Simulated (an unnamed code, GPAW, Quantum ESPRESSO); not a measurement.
# Bands by layer and vacuum level of the (100) face of CsCl-type TiAl (6-atom slab), part 5 of 8

How far below the vacuum do the levels of the (100) face of CsCl-type TiAl (6-atom slab) lie, and where along the normal do they sit?

unnamed code, Quantum ESPRESSO 7.5 and GPAW 26.7.0; DFT, LDA, plane-wave PAW, default files, scalar-relativistic (the session's first sound run).

So far, work function, upper face (eV): step 3 (relaxation, LDA) 4.16; step 4 (layer-resolved bands, DOS and potential, LDA) 4.16; step 6 (Quantum ESPRESSO: planar potential) 4.17.

## (7) Projected DOS and spectra

Level of this step: DFT, LDA, plane waves, ultrasoft GBRV pseudopotentials, scalar-relativistic (Quantum ESPRESSO).

projwfc.x splits the states by atom and shell, which the spectra need, since each shell has its own cross section.

Contents of projwfc.in:

```
&projwfc
  prefix = 'pes'
  outdir = './tmp'
  filpdos = 'pes'
  ngauss = 0
  degauss = 0.01102
  DeltaE = 0.05
  Emin = -27.21
  Emax = 14.79
/
```

On the command line:

```bash
OMP_NUM_THREADS=1 mpirun -n 8 projwfc.x -in projwfc.in > projwfc.out
```

Output:

```text
[banner, memory and clock lines left out]
Program PROJWFC v.7.5 starts

          URL

     ./tmp/pes.save/

     IMPORTANT: XC functional enforced from input :
     Exchange-correlation= PZ
                           (   1   1   0   0   0   0   0)
     Any further DFT definition will be discarded
     Please, verify this is what you really want

     Check: negative core charge=   -0.000002

     negative rho (up, down):  5.412E-03 0.000E+00

     Adding external electric field

     Computed dipole along edir(3) :
        Dipole               -0.0774 Ry au,         -0.1969 Debye
        Dipole field         -0.0007 Ry au,

        Potential amp.        0.0518 Ry
        Total length         39.8161 bohr

     Gaussian broadening (read from input): ngauss,degauss=   0    0.011020

     Calling projwave ....
     one sub-group per band group will be used

     linear algebra parallelized on   4 procs

  Problem Sizes
  natomwfc =           42
  nx       =           21
  nbnd     =           31
  nkstot   =           74
  npwx     =          820
  nkb      =           81

     Atomic states used for projection
     (read from pseudopotential files):

     state #   1: atom   1 (Ti ), wfc  1 (l=0 m= 1)
     state #   2: atom   1 (Ti ), wfc  2 (l=1 m= 1)
     state #   3: atom   1 (Ti ), wfc  2 (l=1 m= 2)
     state #   4: atom   1 (Ti ), wfc  2 (l=1 m= 3)
     state #   5: atom   1 (Ti ), wfc  3 (l=0 m= 1)
     state #   6: atom   1 (Ti ), wfc  4 (l=2 m= 1)
     state #   7: atom   1 (Ti ), wfc  4 (l=2 m= 2)
     state #   8: atom   1 (Ti ), wfc  4 (l=2 m= 3)
     state #   9: atom   1 (Ti ), wfc  4 (l=2 m= 4)
     state #  10: atom   1 (Ti ), wfc  4 (l=2 m= 5)
     state #  11: atom   2 (Al ), wfc  1 (l=0 m= 1)
     state #  12: atom   2 (Al ), wfc  2 (l=1 m= 1)
     state #  13: atom   2 (Al ), wfc  2 (l=1 m= 2)
     state #  14: atom   2 (Al ), wfc  2 (l=1 m= 3)
     state #  15: atom   3 (Ti ), wfc  1 (l=0 m= 1)
     state #  16: atom   3 (Ti ), wfc  2 (l=1 m= 1)
     state #  17: atom   3 (Ti ), wfc  2 (l=1 m= 2)
     state #  18: atom   3 (Ti ), wfc  2 (l=1 m= 3)
     state #  19: atom   3 (Ti ), wfc  3 (l=0 m= 1)
     state #  20: atom   3 (Ti ), wfc  4 (l=2 m= 1)
[...]
state #  25: atom   4 (Al ), wfc  1 (l=0 m= 1)
     state #  26: atom   4 (Al ), wfc  2 (l=1 m= 1)
     state #  27: atom   4 (Al ), wfc  2 (l=1 m= 2)
     state #  28: atom   4 (Al ), wfc  2 (l=1 m= 3)
[...]
state #  31: atom   5 (Ti ), wfc  2 (l=1 m= 2)
     state #  32: atom   5 (Ti ), wfc  2 (l=1 m= 3)
     state #  33: atom   5 (Ti ), wfc  3 (l=0 m= 1)
     state #  34: atom   5 (Ti ), wfc  4 (l=2 m= 1)
     state #  35: atom   5 (Ti ), wfc  4 (l=2 m= 2)
     state #  36: atom   5 (Ti ), wfc  4 (l=2 m= 3)
     state #  37: atom   5 (Ti ), wfc  4 (l=2 m= 4)
     state #  38: atom   5 (Ti ), wfc  4 (l=2 m= 5)
     state #  39: atom   6 (Al ), wfc  1 (l=0 m= 1)
     state #  40: atom   6 (Al ), wfc  2 (l=1 m= 1)
     state #  41: atom   6 (Al ), wfc  2 (l=1 m= 2)
     state #  42: atom   6 (Al ), wfc  2 (l=1 m= 3)

 k =   0.0000000000  0.0000000000  0.0000000000
==== e(   1) =   -53.67402 eV ====
     psi = 0.947*[#   1]+0.036*[#  12]+0.012*[#  11]+0.002*[#  19]+0.001*[#  15]
          +0.001*[#  26]
    |psi|^2 = 1.000
==== e(   2) =   -53.58204 eV ====
     psi = 0.931*[#  29]+0.028*[#  26]+0.022*[#  40]+0.009*[#  39]+0.007*[#  25]
          +0.001*[#  19]
    |psi|^2 = 1.000
==== e(   3) =   -53.33013 eV ====
     psi = 0.921*[#  15]+0.029*[#  12]+0.029*[#  26]+0.008*[#  25]+0.007*[#  11]
          +0.002*[#   5]+0.001*[#  33]
    |psi|^2 = 1.000
==== e(   4) =   -30.32662 eV ====
     psi = 0.918*[#   2]+0.051*[#  16]+0.020*[#  30]+0.008*[#  11]
    |psi|^2 = 0.999
==== e(   5) =   -30.24769 eV ====
     psi = 0.941*[#  30]+0.030*[#   2]+0.013*[#  16]+0.006*[#  25]+0.006*[#  39]

    |psi|^2 = 0.999
==== e(   6) =   -30.14798 eV ====
     psi = 0.620*[#   3]+0.375*[#   4]+0.003*[#  13]+0.002*[#  14]
    |psi|^2 = 0.999
==== e(   7) =   -30.14798 eV ====
     psi = 0.620*[#   4]+0.375*[#   3]+0.003*[#  14]+0.002*[#  13]
    |psi|^2 = 0.999
==== e(   8) =   -30.05998 eV ====
     psi = 0.531*[#  31]+0.462*[#  32]+0.002*[#  27]+0.001*[#  28]+0.001*[#  41]
          +0.001*[#  42]
    |psi|^2 = 0.999
==== e(   9) =   -30.05998 eV ====
     psi = 0.531*[#  32]+0.462*[#  31]+0.002*[#  28]+0.001*[#  27]+0.001*[#  42]
          +0.001*[#  41]
    |psi|^2 = 0.999
==== e(  10) =   -29.89572 eV ====
     psi = 0.919*[#  16]+0.044*[#   2]+0.024*[#  30]+0.004*[#  25]+0.003*[#  11]
          +0.001*[#   5]+0.001*[#  26]+0.001*[#  12]
    |psi|^2 = 0.999
==== e(  11) =   -29.86964 eV ====
     psi = 0.865*[#  17]+0.126*[#  18]+0.003*[#  13]+0.003*[#  27]+0.001*[#   3]

    |psi|^2 = 0.999
==== e(  12) =   -29.86964 eV ====
     psi = 0.865*[#  18]+0.126*[#  17]+0.003*[#  14]+0.003*[#  28]+0.001*[#   4]

    |psi|^2 = 0.999
==== e(  13) =    -6.17751 eV ====
     psi = 0.264*[#  25]+0.239*[#  19]+0.156*[#  33]+0.148*[#  11]+0.060*[#  39]
          +0.047*[#   5]+0.027*[#  12]+0.019*[#  15]+0.019*[#  40]+0.010*[#  29]
          +0.002*[#  26]+0.002*[#   1]+0.001*[#   2]
    |psi|^2 = 0.997
==== e(  14) =    -5.08124 eV ====
     psi = 0.248*[#  39]+0.237*[#  11]+0.168*[#  33]+0.135*[#  26]+0.093*[#   5]
          +0.048*[#  19]+0.025*[#  25]+0.014*[#  29]+0.007*[#  40]+0.006*[#   1]
          +0.006*[#  15]+0.003*[#  16]+0.002*[#   2]+0.001*[#  12]+0.001*[#  34]

    |psi|^2 = 0.997
==== e(  15) =    -3.68316 eV ====
     psi = 0.355*[#  39]+0.240*[#  25]+0.152*[#  11]+0.096*[#   5]+0.073*[#  12]
          +0.019*[#  40]+0.016*[#  19]+0.011*[#  26]+0.008*[#   1]+0.007*[#  30]
          +0.005*[#  16]+0.004*[#  33]+0.003*[#  15]+0.002*[#   6]+0.002*[#  20]

    |psi|^2 = 0.993
==== e(  16) =    -1.47854 eV ====
     psi = 0.236*[#  12]+0.168*[#  26]+0.138*[#  39]+0.114*[#  40]+0.103*[#   5]
          +0.064*[#  20]+0.034*[#  34]+0.030*[#  19]+0.029*[#  25]+0.024*[#   6]
          +0.021*[#  33]+0.012*[#  15]+0.009*[#   1]+0.008*[#  29]+0.002*[#  11]
          +0.001*[#  30]
    |psi|^2 = 0.993
[...]
psi = 0.217*[#  40]+0.216*[#  34]+0.128*[#  12]+0.117*[#  25]+0.076*[#  11]
          +0.063*[#   6]+0.059*[#   5]+0.034*[#  26]+0.016*[#  20]+0.011*[#  39]
          +0.005*[#  29]+0.003*[#  16]+0.003*[#   1]+0.003*[#  33]
[...]
psi = 0.412*[#  20]+0.211*[#   6]+0.075*[#  34]+0.058*[#   5]+0.044*[#  26]
          +0.043*[#  11]+0.030*[#  40]+0.004*[#  39]+0.003*[#  12]+0.003*[#  19]
          +0.001*[#   2]
[...]
psi = 0.506*[#  23]+0.218*[#  37]+0.157*[#   9]
[...]
psi = 0.994*[#  17]+0.002*[#  13]+0.002*[#  27]+0.001*[#   3]
[...]
+0.003*[#  18]+0.002*[#  39]+0.002*[#  32]+0.001*[#   6]
[...]
k =   0.0000000000  0.3333333333  0.0000000000
[...]
psi = 0.957*[#   1]+0.030*[#  14]+0.010*[#  12]+0.002*[#  11]
[...]
psi = 0.997*[#   3]+0.001*[#  13]
[...]
psi = 0.997*[#  31]
[...]
psi = 0.996*[#  17]+0.001*[#   3]
[...]
k =   0.0000000000  0.4166666667  0.0000000000
[...]
psi = 0.962*[#   1]+0.033*[#  14]+0.003*[#  12]+0.001*[#   5]
[...]
psi = 0.998*[#   3]
[...]
psi = 0.998*[#  31]
[...]
psi = 0.997*[#  17]
[...]
k =   0.0000000000 -0.5000000000  0.0000000000
[...]
psi = 0.964*[#   1]+0.034*[#  14]+0.001*[#   5]
[...]
psi = 0.950*[#  29]+0.025*[#  28]+0.021*[#  42]+0.003*[#  33]
[...]
psi = 0.977*[#   4]+0.011*[#  12]+0.008*[#  11]+0.002*[#  18]
[...]
psi = 0.925*[#   2]+0.045*[#  16]+0.016*[#  30]+0.010*[#  14]
[...]
psi = 0.998*[#   3]
[...]
psi = 0.998*[#  31]
[...]
psi = 0.997*[#  17]
[...]
psi = 0.466*[#  21]+0.245*[#  35]+0.238*[#   7]
[...]
psi = 0.573*[#  35]+0.378*[#   7]+0.012*[#  21]
[...]
k =   0.0833333333  0.0000000000  0.0000000000
[...]
psi = 0.993*[#   3]+0.003*[#  13]+0.001*[#  17]
[...]
psi = 0.994*[#   4]+0.004*[#  14]
[...]
psi = 0.992*[#  31]+0.002*[#  27]+0.002*[#  41]
[...]
psi = 0.993*[#  32]+0.003*[#  28]+0.003*[#  42]
[...]
psi = 0.990*[#  17]+0.002*[#  13]+0.002*[#  27]+0.001*[#   3]
[...]
psi = 0.991*[#  18]+0.003*[#  14]+0.003*[#  28]+0.001*[#   4]
[...]
k =   0.0833333333  0.0833333333  0.0000000000
[...]
psi = 0.497*[#   3]+0.496*[#   4]+0.001*[#  12]
[...]
psi = 0.497*[#   4]+0.497*[#   3]+0.002*[#  13]+0.002*[#  14]
[...]
psi = 0.496*[#  31]+0.496*[#  32]+0.001*[#  26]
[...]
psi = 0.495*[#  17]+0.494*[#  18]+0.001*[#  12]+0.001*[#  26]
[...]
k =   0.0833333333  0.1666666667  0.0000000000
[...]
psi = 0.993*[#   3]+0.003*[#  13]+0.001*[#  17]
[...]
psi = 0.992*[#  31]+0.002*[#  27]+0.002*[#  41]
[...]
psi = 0.990*[#  17]+0.002*[#  13]+0.002*[#  27]+0.001*[#   3]
[...]
k =   0.0833333333  0.2500000000  0.0000000000
[...]
psi = 0.995*[#   3]+0.002*[#  13]+0.001*[#  17]
[...]
psi = 0.994*[#  31]+0.001*[#  27]+0.001*[#  41]
[...]
psi = 0.992*[#  17]+0.001*[#  13]+0.001*[#  27]+0.001*[#   3]
[...]
k =   0.0833333333  0.3333333333  0.0000000000
[...]
psi = 0.996*[#   3]+0.001*[#  17]
[...]
psi = 0.996*[#  31]
[...]
psi = 0.994*[#  17]+0.001*[#   3]
[...]
+0.002*[#  24]+0.002*[#  26]+0.0
[... cut ...]
[...]
+0.003*[#  25]+0.003*[#  35]+0.003*[#  36]+0.001*[#  20]
[...]
+0.035*[#   8]+0.027*[#  41]+0.027*[#  42]
[...]
+0.003*[#  11]+0.002*[#  26]
[...]
+0.003*[#  14]+0.002*[#  41]+0.002*[#  42]
[...]
k =   0.4166666667 -0.3333333333  0.0000000000
[...]
psi = 0.983*[#   1]+0.009*[#  13]+0.003*[#   5]+0.002*[#  14]
[...]
+0.001*[#  42]
[...]
+0.002*[#  28]
[...]
+0.003*[#   4]+0.001*[#  14]
[...]
+0.001*[#  11]
[...]
psi = 0.984*[#   4]+0.008*[#  13]+0.003*[#   2]+0.001*[#  18]
[...]
+0.001*[#  17]
[...]
psi = 0.984*[#  32]+0.006*[#  27]+0.005*[#  41]+0.001*[#  18]
[...]
+0.002*[#   3]+0.002*[#  31]
[...]
+0.002*[#  36]+0.001*[#  29]+0.001*[#  32]
[...]
+0.001*[#  32]+0.001*[#   1]
[...]
+0.001*[#  30]
[...]
+0.002*[#   1]+0.002*[#  29]+0.002*[#   4]+0.002*[#  40]
[...]
+0.001*[#  32]+0.001*[#  40]+0.001*[#   1]+0.001*[#  10]
[...]
+0.002*[#   9]+0.001*[#  11]+0.001*[#  22]+0.001*[#  25]
[...]
+0.001*[#  29]+0.001*[#  32]+0.001*[#  39]
[...]
+0.002*[#  23]+0.002*[#  20]+0.002*[#  42]+0.001*[#  24]
[...]
+0.002*[#  20]
[...]
+0.001*[#  40]+0.001*[#  39]
[...]
+0.001*[#   5]+0.001*[#  18]+0.001*[#  27]
[...]
+0.001*[#   5]+0.001*[#  10]
[...]
+0.003*[#  40]+0.002*[#  13]+0.002*[#  33]+0.001*[#  21]
[...]
+0.008*[#  14]+0.008*[#   9]+0.008*[#  21]+0.006*[#  12]+0.005*[#  13]
          +0.006*[#  38]+0.002*[#  24]+0.002*[#  35]+0.002*[#   8]+0.002*[#  11]
          +0.002*[#  30]+0.002*[#  23]
[...]
+0.041*[#  21]+0.040*[#  24]+0.039*[#  20]+0.035*[#   5]+0.020*[#  14]
          +0.018*[#  28]+0.008*[#  19]+0.006*[#  35]+0.005*[#  26]+0.004*[#  34]
          +0.004*[#  38]+0.003*[#  42]+0.003*[#  37]+0.003*[#   7]+0.002*[#   3]
          +0.002*[#  25]+0.002*[#   8]+0.002*[#  13]
[...]
k =   0.4166666667 -0.2500000000  0.0000000000
[...]
+0.001*[#  40]+0.001*[#  26]+0.001*[#  42]
[...]
+0.001*[#  12]+0.001*[#  14]+0.001*[#  26]+0.001*[#  28]
[...]
+0.001*[#  14]
[...]
psi = 0.955*[#   3]+0.025*[#   2]+0.007*[#  14]+0.005*[#  12]+0.002*[#  11]
          +0.002*[#  17]+0.001*[#  16]
    |psi|^2 = 0.999
==== e(   6) =   -30.21868 eV ====
     psi = 0.952*[#  30]+0.023*[#   2]+0.013*[#  16]+0.004*[#  27]+0.003*[#  41]
          +0.002*[#   4]
    |psi|^2 = 0.999
==== e(   7) =   -30.21374 eV ====
     psi = 0.988*[#   4]+0.005*[#  13]+0.001*[#   2]+0.001*[#  30]+0.001*[#  18]

    |psi|^2 = 0.999
==== e(   8) =   -30.20873 eV ====
     psi = 0.976*[#  31]+0.005*[#  28]+0.005*[#  42]+0.004*[#  40]+0.004*[#  26]
          +0.002*[#  25]+0.001*[#  39]+0.001*[#  17]
    |psi|^2 = 0.999
==== e(   9) =   -30.12794 eV ====
     psi = 0.989*[#  32]+0.004*[#  27]+0.003*[#  41]
    |psi|^2 = 0.999
==== e(  10) =   -30.02341 eV ====
     psi = 0.972*[#  17]+0.005*[#  14]+0.005*[#  28]+0.005*[#  12]+0.005*[#  26]
          +0.002*[#   3]+0.002*[#  31]+0.002*[#  11]+0.002*[#  25]
    |psi|^2 = 0.999
==== e(  11) =   -29.93965 eV ====
     psi = 0.986*[#  18]+0.004*[#  13]+0.004*[#  27]+0.002*[#   4]+0.001*[#  32]

    |psi|^2 = 0.999
==== e(  12) =   -29.86861 eV ====
     psi = 0.931*[#  16]+0.039*[#   2]+0.022*[#  30]+0.003*[#  27]+0.002*[#  13]

    |psi|^2 = 0.999
==== e(  13) =    -3.10262 eV ====
     psi = 0.296*[#  25]+0.178*[#  11]+0.078*[#  28]+0.064*[#  27]+0.047*[#  24]
          +0.046*[#  14]+0.039*[#  19]+0.039*[#  39]+0.037*[#  13]+0.024*[#  12]
          +0.022*[#  38]+0.021*[#  33]+0.020*[#  40]+0.009*[#  17]+0.009*[#  42]
          +0.009*[#   7]+0.008*[#  41]+0.007*[#   5]+0.007*[#  35]+0.006*[#  10]
          +0.006*[#  15]+0.005*[#  26]+0.004*[#  31]+0.003*[#  29]+0
```

Numbers from this step:

```
share of occupied states in no projected shell : 0.0288 of the occupied states in the window
DOS at the Fermi level                         : 7.724 states/eV/cell
```

(Part 5 of 8 ends here.)

[Logs are printed without paths, hosts, clocks, repeated set-up lines and the standing remarks that a program may print on its own settings, such as how far it seeks lower states.]

[Hosts, paths, dates, database ids (printed as entryN), source tags and the programs' standing remarks are cut or masked in the printed files.]

[Maps of the electrostatic potential energy from the unnamed code leave out the sawtooth potential of an applied field or a dipole correction, so their vacuum need not be flat; work functions include it.]
